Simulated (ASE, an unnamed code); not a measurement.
# Al2Pt(331) slab (72 atoms): cheaper and dearer calculations compared, part 2 of 2

Aim: see how far forces and energy of Al2Pt(331) slab (72 atoms) move when the settings change, and what each change costs. A setting counts as converged where the r.m.s. difference of forces stays under 1 % of the r.m.s. force.

unnamed code; Kohn-Sham DFT, PBE, PAW (set soft_2), plane waves.

The cell: 24 Pt and 48 Al. The levels lack spin–orbit coupling.

So far. Step 3 (Accuracy high): Forces differ from the reference by 0.015 meV/Å r.m.s., 0.0063 % of their size, well within a tolerance of 1 %. Step 4 (Γ point alone): Forces differ from the reference by 113 meV/Å r.m.s., 48 % of their size, far over a tolerance of 1 %; the energy by +34 meV/atom. The setting is coarser than the default on purpose.

The database entry behind the starting cell differs from later determinations by our own check (0.1 to 0.3 % short, probably kX units), so it need not match the best structure at ambient conditions.

### 5. Cutoff 250 eV

The basis is cut, and this run measures the price in accuracy. It goes from 420 to 250 eV.

File input.yaml:

```yaml
crystal:
  lattice:
    - [12.537, 0.0, 0.0]
    - [2.0895, 9.10792, 0.0]
    - [0.0, 0.0, 22.16885]
  atoms:
    [... the 72 atom lines of step 2 ...]
kpoints:
  mp_grid: { grid: [2, 2, 1] }
hamiltonian:
  xc: pbe
scf:
  occupations: { method: methfessel_paxton, width: 0.15 }
output:
  forces: true
  populations: true
  dos:
    method: { smearing: { sigma: 0.08 } }
    de: 0.1
    projected: { site_lists: { Al: [Al], Pt: [Pt] } }
  eigenvalues: true
basis:
  ecutwfc: "250 eV"
```

The run is started by

```bash
> dft run input.yaml --threads 4 --pin off --max-ram 8192MiB --backend cpu --events-out ev --progress --plain --runs-dir out
```

Numbers of over 12 decimals in the logs are rounded to 6 here.

Output:

```text
Warning: basis.ecutwfc = 250 eV is below the records' recommended 420 eV, and the density's cutoff is lower with it unless basis.ecutrho_ratio is high enough to keep the records' density cutoff: compare with a run at a higher cutoff
[...]
Crystal: 72 atoms, lattice volume = 2531.372 Å³
Basis set: ecut = 250 eV, 22635 PW (Γ), exchange–correlation on 144×100×240 points (8 copies of the dense FFT grid, shifted against one another)
Bands: 360, of which v1, the nominal top of the filled ones, is band 288 counted from 1 (287 counted from 0)
Symmetry: 1 space group operations
[...]
k-points: 4
[...]
SCF iter   1: F=—  HF=-326353.602767 eV  |F-HF|=—  |Δ(HF+E_count)|=         —  Δρ=1.75e-2  dr2=3.97e0  ethr=1.77e-3  ⟨swp⟩=9.5  Hψ=7117  notcnv=0  defer=2
[...]
SCF iter  10: F=-326352.718374 eV  HF=-326352.718374 eV  |F-HF|=2.68e-8  |Δ(HF+E_count)|=   7.96e-8  S|Δr|=    0.00e0  Δρ=6.86e-7  dr2=2.45e-8  ethr=1.74e-11  ⟨swp⟩=22.5  Hψ=7128  notcnv=0
SCF 1 converged in 10 iterations: F = -326352.718374 eV  dr2 = 2.45e-8
[...]
SCF converged after 10 iterations
[...]
the last check of whether an eigenvalue changes by more than its tolerance under the output density was not made (no_room)
Free energy (F): -326352.718374 eV
[...]
Internal energy: -326352.675760 eV  (E = F + TS)
E sigma→0 (E₀):  -326352.707721 eV
Entropy (-TS):   -0.042614 eV (-0.592 meV/atom)
Fermi energy:    3.404111 eV
[...]
--- Forces (eV/Å), atoms counted from 1 ---
  atom   1  Pt     0.16004069     0.21906861     0.37087095
  atom   2  Al    -0.00366496    -0.39569024     0.45100612
  atom   3  Al    -0.05638439     0.19339180    -0.04520989
  atom   4  Pt     0.02088376     0.29053227    -0.18732739
  atom   5  Al    -0.15013604    -0.41670673    -0.05159300
  atom   6  Al    -0.03585912    -0.12242461    -0.19182496
  atom   7  Pt     0.13331799     0.23034931    -0.30496739
  atom   8  Al     0.06979291     0.09834569    -0.27085659
  atom   9  Al     0.23648221    -0.29801891    -0.18838544
  atom  10  Pt     0.11015654     0.03864480    -0.20933294
  atom  11  Al    -0.08195423     0.00920891    -0.14328152
  atom  12  Al    -0.08595218     0.17218126    -0.02000091
  atom  13  Pt    -0.09703167    -0.05502430     0.08828180
  atom  14  Al    -0.23554429    -0.09320583    -0.23852246
[...]
atom  71  Al     0.10325093    -0.08799235     0.03932645
  atom  72  Al     0.09988103     0.21127491    -0.41986970
  max |Σ_I F_I| component: 1.38e-4 eV/Å
--- Band table (eV) ---
[...]
--- Löwdin populations: 72 sites ---
  site symbol       q [e]
     0     Pt     17.9071
     1     Al      2.9134
     2     Al      2.9930
[...]
71     Al      2.9217
  spilling = 0.007085 (of n_electrons = 576.000000)
```

Elapsed: 1.7 min, on 4 threads of AMD EPYC 7R43, shared host; peak memory 6.8 GiB.

The program notes that the cutoff lies under the one recommended for these potentials.

Forces differ from the reference by 38 meV/Å r.m.s., 16 % of their size, far over a tolerance of 1 %; the energy by +599 meV/atom. The setting is coarser than the default on purpose.

### 6. The ladder side by side

Differences are against the plane-wave reference (Kohn-Sham DFT, PBE, PAW (set soft_2), plane waves), whose r.m.s. force component is 0.232 eV/Å. Energies are set beside the reference only for runs with its functional, potentials and electron count. Times are for 4 threads of AMD EPYC 7R43, shared host. The reference's time includes ELF and grids, which some other runs skip.

| run | Δ force, r.m.s. (meV/Å) | share of r.m.s. force (%) | Δ energy (meV/atom) | cycles | time | host memory (GiB) |
| --- | --- | --- | --- | --- | --- | --- |
| reference | - | - | - | 9 | 4 min | 5.6 |
| accuracy high | 0.015 | 0.0063 | 0 | 8 | 3.9 min | 5.8 |
| Γ point alone | 113 | 48.5 | 33.8 | 10 | 52 s | 2.8 |
| cutoff 250 eV | 37.5 | 16.2 | 599 | 10 | 1.7 min | 6.8 |

### 7. The reference in detail

With the settings judged, the reference run is read for its physics.

Length of the force by element:

| element | coordination | atoms | mean length of the force (eV/Å) | spread | least | most |
| --- | --- | --- | --- | --- | --- | --- |
| Al | all | 48 | 0.364 | 0.159 | 0.110 | 0.739 |
| Pt | all | 24 | 0.387 | 0.139 | 0.0718 | 0.630 |

Löwdin charges by element (they lack the spilled electrons, 0.059 e an atom on average):

| element | coordination | atoms | mean charge (e) | spread | least | most |
| --- | --- | --- | --- | --- | --- | --- |
| Al | all | 48 | 0.0057 | 0.0315 | -0.0556 | 0.0771 |
| Pt | all | 24 | 0.165 | 0.027 | 0.116 | 0.194 |

Density of states as counts of states in windows of 1 eV (from the Fermi level), total and the larger projections:

| from (eV) | to (eV) | total | Pt d | Al p | Al s | Pt s |
| --- | --- | --- | --- | --- | --- | --- |
| -14 | -10 | 0.0 | 0.0 | 0.0 | 0.0 | 0.0 |
| -10 | -9 | 4.7 | 0.0 | 1.0 | 2.0 | 1.6 |
| -9 | -8 | 10.4 | 0.3 | 3.4 | 3.9 | 2.8 |
| -8 | -7 | 16.4 | 1.7 | 5.8 | 5.4 | 3.4 |
| -7 | -6 | 17.8 | 4.6 | 5.1 | 5.9 | 2.1 |
| -6 | -5 | 51.7 | 25.8 | 10.2 | 14.4 | 0.7 |
| -5 | -4 | 75.9 | 56.3 | 15.5 | 1.9 | 1.7 |
| -4 | -3 | 114.8 | 97.3 | 10.4 | 2.4 | 3.7 |
| -3 | -2 | 33.1 | 19.2 | 7.5 | 4.2 | 1.8 |
| -2 | -1 | 26.0 | 7.1 | 11.8 | 4.6 | 1.6 |
| -1 | 0 | 32.4 | 5.8 | 20.6 | 3.7 | 0.9 |
| 0 | 1 | 29.8 | 3.9 | 20.5 | 3.0 | 0.6 |
| 1 | 2 | 22.2 | 2.0 | 15.3 | 2.1 | 0.4 |
| 2 | 3 | 18.5 | 1.7 | 10.6 | 3.5 | 0.4 |
| 3 | 4 | 35.0 | 3.4 | 12.9 | 11.3 | 2.1 |

The curve was stored every 0.10 eV, coarse against its broadening of 0.08 eV, so these counts are rough.

The stored curve holds about 383 of the 576 electrons; the rest, give or take the few that broadening carries across the Fermi level, lie in deeper levels below its range.

The levels nearest the highest filled one (over half full), pooled over k-points and spins:

| level less the highest filled one (eV) | occupation |
| --- | --- |
| -0.0708 | 1.78 |
| -0.0465 | 1.59 |
| -0.0443 | 1.57 |
| -0.0412 | 1.54 |
| -0.0024 | 1.14 |
| 0 | 1.11 |
| 0.0101 | 0.996 |
| 0.0302 | 0.771 |
| 0.0312 | 0.76 |
| 0.0354 | 0.715 |
| 0.0393 | 0.673 |
| 0.053 | 0.533 |

Planar average of the electrostatic potential energy along the normal, with the Fermi level as zero, after a running mean with a triangular window 4 Å wide at its base:

| height (Å) | potential energy (eV) |
| --- | --- |
| 0.0 | 4.43 |
| 0.6 | 4.43 |
| 1.3 | 4.43 |
| 1.9 | 4.43 |
| 2.5 | 4.41 |
| 3.1 | 4.35 |
| 3.8 | 3.99 |
| 4.4 | 3.08 |
| 5.0 | 1.41 |
| 5.6 | -0.81 |
| 6.4 | -3.57 |
| 6.9 | -5.00 |
| 7.5 | -5.78 |
| 8.1 | -5.99 |
| 8.9 | -6.06 |
| 9.5 | -6.03 |
| 10.0 | -6.01 |
| 10.6 | -6.01 |
| 11.4 | -6.01 |
| 12.0 | -6.07 |
| 12.6 | -6.06 |
| 13.2 | -6.09 |
| 13.9 | -5.97 |
| 14.5 | -5.85 |
| 15.1 | -5.24 |
| 15.7 | -4.01 |
| 16.4 | -1.43 |
| 17.0 | 0.87 |
| 17.6 | 2.71 |
| 18.2 | 3.82 |
| 18.9 | 4.32 |
| 19.5 | 4.40 |
| 20.1 | 4.42 |
| 20.7 | 4.43 |
| 21.4 | 4.43 |
| 22.0 | 4.43 |

Electrostatic potential energy in the ca plane at fractional y = 0.195, with atoms of Al and Pt within 0.2 Å of it. With pseudopotentials it is smooth inside the atoms' cores, unlike the true potential.

Values in eV, 13 rows by 16 columns, each cell a mean:
```
  5  -9  -9   0 -10  -1   0 -10 -31 -10   7   7   8   8   8   8
 -2   0  -1   0  -2   5   5   4  -6   4   8   8   8   8   8   8
-11   3   5  -9 -11   4   7   5   4   6   8   8   8   8   8   8
 -1   0  -1   0  -2   4   5   3  -7   4   8   8   8   8   8   8
  5  -9  -9   0 -10  -1  -1 -11 -31  -9   7   7   8   8   8   8
  3  -4  -5   2  -2   3   3  -1 -17   0   7   7   8   8   8   8
-10   3   5  -7 -10   4   7   6   3   5   7   8   8   8   8   8
 -6   3   3  -3  -6   5   6   5   2   5   7   8   8   8   8   8
  5  -7  -9   0  -6   0   0  -7 -27  -5   7   7   8   8   8   8
  5  -7  -9   1  -4   1   1  -7 -28  -5   7   7   8   8   8   8
 -7   3   3  -4  -7   5   6   5   1   6   8   8   8   8   8   8
-10   3   5  -6 -10   4   7   6   4   6   8   8   8   8   8   8
  3  -4  -6   2  -2   3   3   0 -18  -1   7   8   8   8   8   8
```
Columns run along c (16.0 Å, from fractional 0.28 to 1.00 of the cell; values clipped at the 3rd and 97th percentile), rows up along a (12.5 Å). Atoms in or near the plane, at fractional coordinates: Al at (0.36, 0.97), Pt at (0.65, 0.97), Al at (0.36, 0.64), Pt at (0.65, 0.63), Al at (0.36, 0.30), Pt at (0.65, 0.30).

Valence density in the ca plane at fractional y = 0.195, with atoms of Al and Pt within 0.2 Å of it. It is the smooth field of the valence electrons, not physical close to the nuclei.

Ten steps, logarithmic in the rise over the least value, from '0' (0 e/Å³) to '9' (11 e/Å³), each cell a mean:
```
00011121111223455432222358998521000000000000
00111122111223444322222247887421000000000000
01112222222222333221111224554210000000000000
11112222222222222211000112222110000000000000
11111222221111112110000111221100000000000000
11112222222122222111000112222110000000000000
01112222222222332211111123443210000000000000
00111122112223344322212247886421000000000000
00011121111223455432222368998521000000000000
00111122111223444322222357887421000000000000
01112222222222333221111224553210000000000000
11112222222122222211000112222110000000000000
11111222221111111110000011221110000000000000
11112222222122222211000112222110000000000000
01112222222222333221111123443210000000000000
00111122112223344322212246886321000000000000
00011121111223455432222368998521000000000000
00111122111223344322222357997421000000000000
01111222222222333221111234554210000000000000
11112222222122222211000112222110000000000000
11111222221111111110000111221100000000000000
11112222221122222111000112222110000000000000
01112222222222333221111123443210000000000000
00111122112223344322212246886421000000000000
```
Columns run along c (16.0 Å, from fractional 0.22 to 0.95 of the cell), rows up along a (12.5 Å). Atoms in or near the plane, at fractional coordinates: Al at (0.36, 0.97), Pt at (0.65, 0.97), Al at (0.36, 0.64), Pt at (0.65, 0.63), Al at (0.36, 0.30), Pt at (0.65, 0.30).

Mean Löwdin charges: Al +0.01, Pt +0.17 e (they miss 0.74 % of the electrons, so they add up to more than the cell's charge). Among metals such projection charges depend strongly on the orbitals used and are no measure of ionicity. Within 0.4 eV of the Fermi level the largest share is Al p (70 % of the projected weight). The potential stands 4.43 eV above the Fermi level over the upper face and 4.43 eV under the lower one, a reading of the work function, with no dipole correction.

### 8. Structure statistics

These statistics describe the geometry on which the runs were made.

Normalised to the volume that the atoms fill. Pair distribution functions g(r), in bins of 0.1 Å:

| r (Å) | total | Al-Al | Al-Pt | Pt-Pt |
| --- | --- | --- | --- | --- |
| 2.35 | 0.00 | 0.00 | 0.00 | 0.00 |
| 2.45 | 0.21 | 0.00 | 0.47 | 0.00 |
| 2.55 | 10.30 | 0.00 | 23.10 | 0.00 |
| 2.65 | 0.93 | 0.00 | 2.10 | 0.00 |
| 2.75 | 0.00 | 0.00 | 0.00 | 0.00 |
| 2.85 | 0.05 | 0.12 | 0.00 | 0.00 |
| 2.95 | 5.52 | 12.40 | 0.00 | 0.00 |
| 3.05 | 0.47 | 1.06 | 0.00 | 0.00 |
| 3.15 | 0.00 | 0.00 | 0.00 | 0.00 |
| 3.25 | 0.00 | 0.00 | 0.00 | 0.00 |
| 3.35 | 0.00 | 0.00 | 0.00 | 0.00 |
| 3.45 | 0.00 | 0.00 | 0.00 | 0.00 |
| 3.55 | 0.00 | 0.00 | 0.00 | 0.00 |
| 3.65 | 0.00 | 0.00 | 0.00 | 0.00 |
| 3.75 | 0.00 | 0.00 | 0.00 | 0.00 |
| 3.85 | 0.00 | 0.00 | 0.00 | 0.00 |
| 3.95 | 0.00 | 0.00 | 0.00 | 0.00 |
| 4.05 | 0.05 | 0.12 | 0.00 | 0.00 |
| 4.15 | 6.46 | 9.51 | 0.00 | 20.00 |
| 4.25 | 2.12 | 3.30 | 0.00 | 5.84 |
| 4.35 | 0.00 | 0.00 | 0.00 | 0.00 |
| 4.45 | 0.00 | 0.00 | 0.00 | 0.00 |
| 4.55 | 0.00 | 0.00 | 0.00 | 0.00 |
| 4.65 | 0.00 | 0.00 | 0.00 | 0.00 |
| 4.75 | 0.00 | 0.00 | 0.00 | 0.00 |
| 4.85 | 3.96 | 0.00 | 8.90 | 0.00 |
| 4.95 | 3.87 | 0.00 | 8.70 | 0.00 |
| 5.05 | 0.65 | 1.46 | 0.00 | 0.00 |
| 5.15 | 1.81 | 4.07 | 0.00 | 0.00 |
| 5.25 | 0.00 | 0.00 | 0.00 | 0.00 |
| 5.35 | 0.00 | 0.00 | 0.00 | 0.00 |
| 5.45 | 0.00 | 0.00 | 0.00 | 0.00 |
| 5.55 | 0.00 | 0.00 | 0.00 | 0.00 |
| 5.65 | 0.00 | 0.00 | 0.00 | 0.00 |
| 5.75 | 0.00 | 0.00 | 0.00 | 0.00 |
| 5.85 | 0.67 | 1.01 | 0.00 | 2.02 |
| 5.95 | 1.21 | 1.81 | 0.00 | 3.62 |
| 6.05 | 0.00 | 0.00 | 0.00 | 0.00 |
| 6.15 | 0.00 | 0.00 | 0.00 | 0.00 |
| 6.25 | 0.00 | 0.00 | 0.00 | 0.00 |
| 6.35 | 0.24 | 0.00 | 0.55 | 0.00 |
| 6.45 | 3.95 | 0.00 | 8.88 | 0.00 |
| 6.55 | 1.57 | 3.33 | 0.20 | 0.00 |
| 6.65 | 2.41 | 5.42 | 0.00 | 0.00 |

Local excerpt of 14 atoms (numbers count through the whole input) about Al24, which bears the longest force among the free atoms; x, y, z are measured from there.

| atom | x | y | z | distance (Å) | Löwdin charge (e) | Fx | Fy | Fz (eV/Å) |
| --- | --- | --- | --- | --- | --- | --- | --- | --- |
| Al24 | 0.00 | 0.00 | 0.00 | 0.00 | 0.07 | -0.01 | 0.23 | -0.70 |
| Pt46 | 2.08 | 1.45 | -0.39 | 2.56 | 0.13 | 0.05 | -0.25 | -0.24 |
| Pt19 | -0.01 | -1.92 | -1.72 | 2.58 | 0.15 | 0.03 | -0.02 | 0.06 |
| Pt70 | -2.10 | 1.45 | -0.36 | 2.58 | 0.12 | -0.03 | -0.25 | -0.47 |
| Al47 | 0.01 | 2.88 | -0.72 | 2.97 | 0.00 | -0.14 | -0.25 | -0.09 |
| Al68 | -2.10 | -0.50 | -2.10 | 3.01 | 0.01 | 0.17 | 0.29 | 0.47 |
| Al44 | 2.12 | -0.49 | -2.10 | 3.02 | 0.01 | -0.33 | 0.26 | 0.31 |
| Al72 | 4.17 | 0.02 | -0.06 | 4.17 | 0.07 | 0.11 | 0.25 | -0.52 |
| Al48 | -4.20 | -0.02 | -0.07 | 4.20 | 0.07 | 0.15 | 0.38 | -0.46 |
| Al15 | 0.01 | -0.93 | -4.10 | 4.21 | 0.01 | -0.07 | -0.17 | 0.16 |
| Al21 | 2.08 | -3.37 | -1.41 | 4.21 | 0.01 | -0.12 | 0.38 | 0.00 |
| Al42 | 2.11 | 2.41 | -2.76 | 4.23 | 0.01 | -0.09 | -0.30 | 0.18 |
| Al66 | -2.11 | 2.39 | -2.77 | 4.23 | 0.02 | 0.12 | -0.07 | 0.38 |
| Al45 | -2.11 | -3.39 | -1.43 | 4.24 | 0.00 | 0.05 | 0.32 | -0.11 |

### 9. What came out

```yaml
free_energy_per_atom: -4533.2753 eV/atom
r_m_s_force_component: 0.2323 eV/Å
potential_in_mid_vacuum_over_the_fermi_level: 4.431 eV
wall_time_of_the_4_dft_runs: 11 min
```

In words: Tightening the reference moves its forces by 0.0063 % with the preset high at the same cutoff, within the tolerance. No finished run tests a higher cutoff or a denser k-mesh on its own, so convergence there is open, and in a cell without a clear gap sampling can be the largest error. Of the other numerical variants, cutoff 250 eV (16 %) and Γ point alone (48 %) lie over 1 %.

20 levels are partly filled, by over 2 % (on the run's k-points), as in a metal. The potential stands 4.43 eV above the Fermi level over the upper face and 4.43 eV under the lower one, a reading of the work function, with no dipole correction.

What to keep in mind: The geometry was built by rule, was displaced at random and isn't relaxed at this level: its force components are 0.23 eV/Å r.m.s.

[Logs are printed without paths, hosts, clocks, repeated set-up lines and the standing remarks that a program may print on its own settings, such as how far it seeks lower states.]

[Hosts, paths, dates, database ids (printed as entryN), source tags and the programs' standing remarks are cut or masked in the printed files.]
